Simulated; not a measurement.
# Lattice dynamics of HgBr (Kuzminite, I4/mmm), part 2 of 2

How does HgBr (Kuzminite, I4/mmm) vibrate, and is this structure a minimum?

DFT PBEsol, scalar-relativistic, plane waves, PAW.

So far: The starting structure; Bringing the structure to rest. The relaxed cell has a = 4.613, c = 11.172 Å (conventional setting).

The database entry behind the starting cell is an old determination (1926), so it need not match the best structure at ambient conditions.

## 3. Relaxing to small forces for the phonons

Phonons need a cell at rest on their own settings, so the relaxation is repeated with tight tolerances on forces and stress, using the mesh and the filling of the phonon run that follows.

File input.yaml:

```yaml
crystal:
  lattice:
    - [-2.3062798005, 2.3062798005, 5.5862044188]
    - [2.3062798005, -2.3062798005, 5.5862044188]
    - [2.3062798005, 2.3062798005, -5.5862044188]
  atoms:
    - { symbol: Hg, position: [0.1154548206, 0.1154548206, 0.0] }
    - { symbol: Hg, position: [0.8845451794, 0.8845451794, 0.0] }
    - { symbol: Br, position: [0.344958588, 0.344958588, 0.0] }
    - { symbol: Br, position: [0.655041412, 0.655041412, 0.0] }
kpoints:
  mp_grid: { grid: [8, 8, 8] }
hamiltonian:
  xc: pbesol
scf:
  occupations: { method: fixed }
output:
  forces: true
  stress: true
  eigenvalues: true
  write_density: true
  write_potential: true
  elf: true
  volumetric_format: npy
relax:
  adjacent_minimum: "off"
  f_tol: 0.001
  max_steps: 60
  cell: { stress_tol: 0.01 }
```

The run is started by

```console
> dft run input.yaml --threads 4 --pin off --max-ram 14336MiB --backend cpu --events-out ev --progress --plain --runs-dir out
```

Numbers of over 12 decimals in the logs are rounded to 6 here.

Log:

```text
[...]
Crystal: 4 atoms, lattice volume = 118.850 Å³
Basis set: ecut = 420 eV, 2347 PW (Γ), exchange–correlation on 90×90×90 points (8 copies of the dense FFT grid, shifted against one another)
Bands: 33, of which v1, the nominal top of the filled ones, is band 27 counted from 1 (26 counted from 0)
Symmetry: 16 space group operations
[...]
k-points: 59 of 512
[...]
--- Relaxed structure (4 steps of the walk, 3 accepted, 1 SCFs on fresh bases) ---
[...]
cell:  # Å, volume = 118.8025 Å³
    - [-2.305574, 2.305574, 5.587370]
    - [2.305574, -2.305574, 5.587370]
    - [2.305574, 2.305574, -5.587370]
  atoms:
    - { symbol: Hg, position: [0.115438, 0.115438, 0] }
    - { symbol: Hg, position: [0.884562, 0.884562, 0] }
    - { symbol: Br, position: [0.344934, 0.344934, 0] }
    - { symbol: Br, position: [0.655066, 0.655066, 0] }
[key lines of the parts left out:]
SCF converged after 6 iterations
Free energy (F): -32810.572695 eV
Fermi energy:    6.093844 eV
P = ⅓ Tr σ = -0.0000 GPa (-0.000 kbar)
```

Elapsed: 14 s, on 4 threads of Arm Neoverse V2, shared host; peak memory 0.57 GiB.

Little changed from the start: no atom moved by 0.005 Å and no cell edge by 0.1 %.

This step gave:

```yaml
pressure: -3.92e-5 GPa
gap_on_the_k_mesh: 1.958 eV
volume_per_atom: 29.70 Å³
direct_gap_on_mesh: 2.638 eV
```

ELF in the ac plane of the conventional cell at fractional y = 0.000, with atoms of Hg and Br within 0.2 Å of it. It is the smooth field of the valence electrons, not physical close to the nuclei.

Values, 24 rows by 14 columns, each cell a mean:
```
0.34 0.34 0.32 0.29 0.20 0.07 0.01 0.01 0.03 0.13 0.25 0.30 0.33 0.34
0.53 0.47 0.40 0.32 0.22 0.08 0.02 0.01 0.04 0.15 0.28 0.36 0.44 0.51
0.71 0.55 0.47 0.35 0.23 0.08 0.02 0.02 0.04 0.15 0.29 0.42 0.51 0.63
0.58 0.50 0.42 0.31 0.18 0.06 0.02 0.02 0.03 0.11 0.25 0.37 0.47 0.54
0.33 0.31 0.25 0.19 0.10 0.03 0.01 0.01 0.02 0.06 0.14 0.22 0.28 0.32
0.49 0.46 0.38 0.25 0.11 0.03 0.01 0.01 0.02 0.06 0.18 0.32 0.43 0.48
0.69 0.76 0.75 0.61 0.33 0.09 0.02 0.01 0.04 0.20 0.48 0.69 0.77 0.71
0.11 0.44 0.85 0.81 0.58 0.18 0.03 0.02 0.07 0.37 0.72 0.86 0.70 0.21
0.06 0.39 0.86 0.84 0.61 0.19 0.03 0.02 0.07 0.39 0.76 0.88 0.71 0.15
0.62 0.77 0.85 0.74 0.44 0.11 0.02 0.02 0.04 0.24 0.62 0.82 0.84 0.69
0.69 0.65 0.57 0.39 0.16 0.04 0.01 0.01 0.02 0.08 0.27 0.49 0.62 0.67
0.17 0.16 0.11 0.06 0.03 0.01 0.01 0.01 0.01 0.02 0.04 0.08 0.14 0.17
0.34 0.31 0.24 0.13 0.05 0.02 0.01 0.01 0.01 0.03 0.09 0.19 0.28 0.34
0.77 0.77 0.72 0.55 0.25 0.06 0.02 0.01 0.03 0.13 0.41 0.65 0.75 0.77
0.39 0.68 0.87 0.80 0.52 0.14 0.03 0.02 0.06 0.31 0.69 0.86 0.81 0.49
0.01 0.31 0.85 0.85 0.62 0.20 0.03 0.02 0.08 0.41 0.77 0.88 0.65 0.07
0.31 0.58 0.83 0.76 0.51 0.15 0.02 0.01 0.06 0.32 0.66 0.82 0.78 0.41
0.73 0.71 0.63 0.47 0.24 0.06 0.01 0.01 0.03 0.13 0.36 0.57 0.69 0.72
0.35 0.33 0.27 0.19 0.09 0.03 0.01 0.01 0.02 0.05 0.14 0.23 0.31 0.34
0.42 0.38 0.31 0.23 0.12 0.04 0.02 0.01 0.02 0.08 0.18 0.27 0.35 0.41
0.66 0.53 0.46 0.34 0.20 0.07 0.02 0.02 0.03 0.13 0.27 0.40 0.50 0.60
0.67 0.54 0.46 0.35 0.23 0.08 0.02 0.02 0.04 0.15 0.29 0.41 0.49 0.60
0.45 0.42 0.36 0.30 0.21 0.08 0.02 0.01 0.04 0.14 0.27 0.33 0.39 0.43
0.33 0.33 0.32 0.28 0.19 0.07 0.01 0.01 0.03 0.12 0.24 0.31 0.32 0.33
```
Columns run along a (4.6 Å), rows up along c (11.2 Å), edges of the conventional cell, whose origin can differ from the input's. Atoms in or near the plane, at fractional coordinates: Hg at (0.00, 0.12), Hg at (0.00, 0.88), Br at (0.00, 0.34), Br at (0.00, 0.66).

Electrostatic potential energy in the ac plane of the conventional cell at fractional y = 0.000, with atoms of Hg and Br within 0.2 Å of it. With pseudopotentials it is smooth inside the atoms' cores, unlike the true potential.

Ten even steps from '_' (-62 eV) to '@' (12 eV), each cell a mean:
```
**##%%@@@@@@@@@@@@@@@@@@%%##
----**%%@@@@@@@@@@@@@@##==--
----==%%@@@@@@@@@@@@@@**----
----++%%@@@@@@@@@@@@@@##==--
**##%%@@@@@@@@@@@@@@@@@@##**
%%%%@@@@@@@@@@@@@@@@@@@@@@%%
==**%%@@@@@@@@@@@@@@@@@@##++
____++@@@@@@@@@@@@@@@@##::__
____++@@@@@@@@@@@@@@@@##::__
--++%%@@@@@@@@@@@@@@@@@@**--
%%@@@@@@@@@@@@@@@@@@@@@@@@@@
@@@@@@@@@@@@@@@@@@@@@@@@@@@@
@@@@@@@@@@@@@@@@@@@@@@@@@@@@
##%%@@@@@@@@@@@@@@@@@@@@%%##
..::##@@@@@@@@@@@@@@@@%%==..
____==%%@@@@@@@@@@@@@@##..__
__::**@@@@@@@@@@@@@@@@%%==..
**##@@@@@@@@@@@@@@@@@@@@%%##
%%%%@@@@@@@@@@@@@@@@@@@@@@%%
==++##@@@@@@@@@@@@@@@@%%**==
----++%%@@@@@@@@@@@@@@**----
----==%%@@@@@@@@@@@@@@**----
==++##@@@@@@@@@@@@@@@@%%**==
%%%%@@@@@@@@@@@@@@@@@@@@@@%%
```
Columns run along a (4.6 Å; values clipped at the 3rd and 97th percentile), rows up along c (11.2 Å), edges of the conventional cell, whose origin can differ from the input's. Atoms in or near the plane, at fractional coordinates: Hg at (0.00, 0.12), Hg at (0.00, 0.88), Br at (0.00, 0.34), Br at (0.00, 0.66).

Valence density in the ac plane of the conventional cell at fractional y = 0.000, with atoms of Hg and Br within 0.2 Å of it. It is the smooth field of the valence electrons, not physical close to the nuclei.

Ten steps, logarithmic in the rise over the least value, from '0' (0 e/Å³) to '9' (16 e/Å³), each cell a mean:
```
43210000001234
87521000001368
98631000002479
87521000001468
54210000000235
32210000000123
44310000001234
34421000001343
24421000002343
44320000001234
22100000000122
00000000000000
11000000000001
33210000000123
44321000001344
14421000002343
44321000001344
33210000001233
32210000000123
65310000001246
98631000001479
98631000002479
76420000001357
33210000000123
```
Columns run along a (4.6 Å), rows up along c (11.2 Å), edges of the conventional cell, whose origin can differ from the input's. Atoms in or near the plane, at fractional coordinates: Hg at (0.00, 0.12), Hg at (0.00, 0.88), Br at (0.00, 0.34), Br at (0.00, 0.66).

The largest force component left is 0.60 meV/Å and the pressure is 0.000 GPa, within the tolerances set. The cell now holds 29.70 Å³/atom.

## 4. Modes at Γ

The zone centre is the only wavevector solved here; it holds the modes that light can see, as far as symmetry allows. No field response is asked.

File input.yaml:

```yaml
crystal:
  lattice:
    - [-2.3055742883, 2.3055742883, 5.5873703075]
    - [2.3055742883, -2.3055742883, 5.5873703075]
    - [2.3055742883, 2.3055742883, -5.5873703075]
  atoms:
    - { symbol: Hg, position: [0.1154375966, 0.1154375966, 0.0] }
    - { symbol: Hg, position: [0.8845624034, 0.8845624034, 0.0] }
    - { symbol: Br, position: [0.3449344176, 0.3449344176, 0.0] }
    - { symbol: Br, position: [0.6550655824, 0.6550655824, 0.0] }
kpoints:
  mp_grid: { grid: [8, 8, 8] }
hamiltonian:
  xc: pbesol
scf:
  occupations: { method: fixed }
output:
  eigenvalues: true
phonons:
  method: dfpt
```

Log:

```text
zone centre: on kpoints.mp_grid the ground state, and the responses unless they are solved on pairs of k-points, stand on 95 of the mesh's 512 k-points, reduced under 4 symmetry operations, with k and −k counted as one. Each operation leaves every solved displacement unchanged or reverses it
[...]
Crystal: 4 atoms, lattice volume = 118.803 Å³
Basis set: ecut = 420 eV, 2331 PW (Γ), exchange–correlation on 90×90×90 points (8 copies of the dense FFT grid, shifted against one another)
Bands: 33, of which v1, the nominal top of the filled ones, is band 27 counted from 1 (26 counted from 0)
Symmetry: 16 space group operations
k-points: 95 of 512 (irreducible under 4 space group operations, time reversal used)
[...]
SCF iter   1: F=—  HF=-32810.573664 eV  |F-HF|=—  |Δ(HF+E_count)|=         —  Δρ=2.43e-3  dr2=9.23e-3  ethr=1.77e-3  ⟨swp⟩=5.0  Hψ=11224  notcnv=0  defer=350
[...]
SCF iter   9: F=-32810.572695 eV  HF=-32810.572695 eV  |F-HF|=4.37e-11  |Δ(HF+E_count)|=  3.78e-10  Δρ=1.20e-7  dr2=3.07e-11  ethr=1.00e-12  ⟨swp⟩=13.6  Hψ=22347  notcnv=0
SCF 1 converged in 9 iterations: F = -32810.572695 eV  dr2 = 3.07e-11
[...]
DFPT response loops at Γ: preconditioner auto → Resta (q_TF=auto, 2.392 Å⁻¹)  ε∞=5.5 (no band partly filled); β = 1.00, the filter's whole step (`scf.mixing.beta` (0.50) is not read by the response loops at its default; to damp them type it under 1.00, their step now; it binds the ground state too); Broyden in place of MSR1
SCF converged after 9 iterations
Free energy (F): -32810.572695 eV
[...]
Internal energy: -32810.572695 eV  (E = F + TS)
E sigma→0 (E₀):  -32810.572695 eV
Fermi energy:    6.093844 eV
[...]
--- Band table (eV; the first three rows and the last of 95) ---
  k-point 0: bands = [... 23 lower, 4.3339, 4.3339, 4.8063, 4.8063, 9.1369, 11.9128, 11.9128, 12.8508, ... 2 higher]
  k-point 1: bands = [... 23 lower, 4.2399, 4.7522, 4.8774, 5.3917, 9.2356, 10.7147, 11.4440, 13.1223, ... 2 higher]
  k-point 2: bands = [... 23 lower, 4.0126, 4.5923, 5.4647, 5.4998, 9.4611, 10.4427, 10.9551, 12.4542, ... 2 higher]
  k-point 94: bands = [... 23 lower, 3.8226, 5.0865, 5.0865, 5.3401, 8.4900, 11.3766, 12.4801, 13.3215, ... 2 higher]
--- Phonons (Γ-DFPT): 4 representative perturbations + reference, on 95 of 512 k-points (Σ response iterations 12) ---
  k mesh reduced under 4 symmetry operations, with k and −k counted as one. Each operation leaves every solved displacement unchanged or reverses it
  ASR residual: 6.005e-5 → 0.000e0 eV/Å²; symmetrization residual: 9.410e-6 eV/Å²
  ASR residual per site (eV/Å²): 6.01e-5 6.01e-5 8.12e-6 8.12e-6
  Γ frequencies (cm⁻¹): 0.00 0.00 0.00 32.11 32.11 41.13 41.13 86.86 86.86 124.35 156.78 208.27
  non-analytic LO–TO correction: not included (Born effective charges unavailable; polar crystals: no LO–TO splitting at Γ)
```

Wall time 45 s (4 threads); peak memory 1.3 GiB.

In the SCF lines HF is the Harris–Foulkes energy and dr2 the Hartree energy of the density residual, in eV; the loop may stop once dr2 is under the threshold and the program's other checks hold. Hψ counts applications of the Hamiltonian.

This step gave:

| Property | Result |
| --- | --- |
| sum-rule residual before enforcement | 6.01e-5 eV/Å² |
| point group | 4/mmm |
| highest optical mode at the zone centre (no LO-TO term) | 208.3 cm⁻¹ |
| lowest optical zone-centre mode | 32.11 cm⁻¹ |

Without the LO-TO term. Patterns of degenerate modes are one choice out of their space. The modes at Γ (shares of kinetic energy by element, %):

```csv
mode,frequency (cm⁻¹),symmetry,Hg %,Br %
1,0.0,acoustic,72,28
2,0.0,acoustic,72,28
3,0.0,acoustic,72,28
4,32.1,Eg,97,3
5,32.1,Eg,97,3
6,41.1,Eu,28,72
7,41.1,Eu,28,72
8,86.9,Eg,3,97
9,86.9,Eg,3,97
10,124.3,A1g,32,68
11,156.8,A2u,28,72
12,208.3,A1g,68,32
```

Displacements in mode 4 (32.1 cm⁻¹), the largest set to 1:
```
Hg1  1.00 -0.01  0.00
Hg2 -1.00  0.01  0.00
Br3  0.26  0.00  0.00
Br4 -0.26  0.00  0.00
```

Displacements in mode 12 (208.3 cm⁻¹), the largest set to 1:
```
Hg1  0.00  0.00  0.92
Hg2  0.00  0.00 -0.92
Br3  0.00  0.00 -1.00
Br4  0.00  0.00  1.00
```

Before it was imposed, the acoustic sum rule was missed by 6.0e-5 eV/Å². Small misses are needed for a sound result but don't prove that mesh and cutoff are converged. The lowest optical mode is real, 32.1 cm⁻¹.

## 5. Summary of results

```json
{
  "space group after relaxation (within 0.01 Å)": "I4/mmm",
  "volume per atom": "29.7 Å³",
  "gap on the k-mesh": "1.96 eV",
  "highest optical mode at the zone centre (no LO-TO term)": "208 cm⁻¹",
  "lowest optical zone-centre mode": "32.1 cm⁻¹",
  "imaginary modes at Γ (the only wavevector solved)": "none"
}
```

**Reading.** The structure is stable against zone-centre distortions, since no mode there is imaginary; other wavevectors were not solved, so zone-boundary instabilities are untested. Without the field, the optical modes at Γ span 32 to 208 cm⁻¹. No dispersion was computed. The highest mode in this list at Γ, 208.3 cm⁻¹, has its largest share on Hg (68 % of the kinetic energy). Spin-orbit coupling is left out, which can matter for the heavy elements here. These are harmonic frequencies at zero temperature: anharmonic shifts, linewidths and thermal expansion are left out.

Comparison with the measured values:

| quantity | measured | PBEsol, PAW |
| --- | --- | --- |
| Raman mode, Eg, libration of linear … (cm⁻¹) | 35.5 | 32 (-9.5 %) |
| Raman mode, Eg, zigzag deformation of … (cm⁻¹) | 91 | 87 (-4.5 %) |
| Raman mode, A1g, Hg-Hg stretch (cm⁻¹) | 136 | 124 (-8.6 %) |
| Raman mode, A1g, Br-Hg stretch (cm⁻¹) | 221 | 208 (-5.8 %) |

Measured values from pmc:6947549 (2019).

How well it matches: Measured modes were matched to the nearest mode of that symmetry; at PBEsol, PAW, 4 of them have a partner, and the computed frequencies miss them by 7.1 % on average (mean signed -7.1 %), which is a clear miss. The grades are ours: good and fair within 3 and 7 % for the Raman mode. Zero-point motion and thermal expansion are not in the computed Raman mode.

[Logs are printed without paths, hosts, clocks, repeated set-up lines and the standing remarks that a program may print on its own settings, such as how far it seeks lower states.]

[Hosts, paths, dates, database ids (printed as entryN), source tags and the programs' standing remarks are cut or masked in the printed files.]
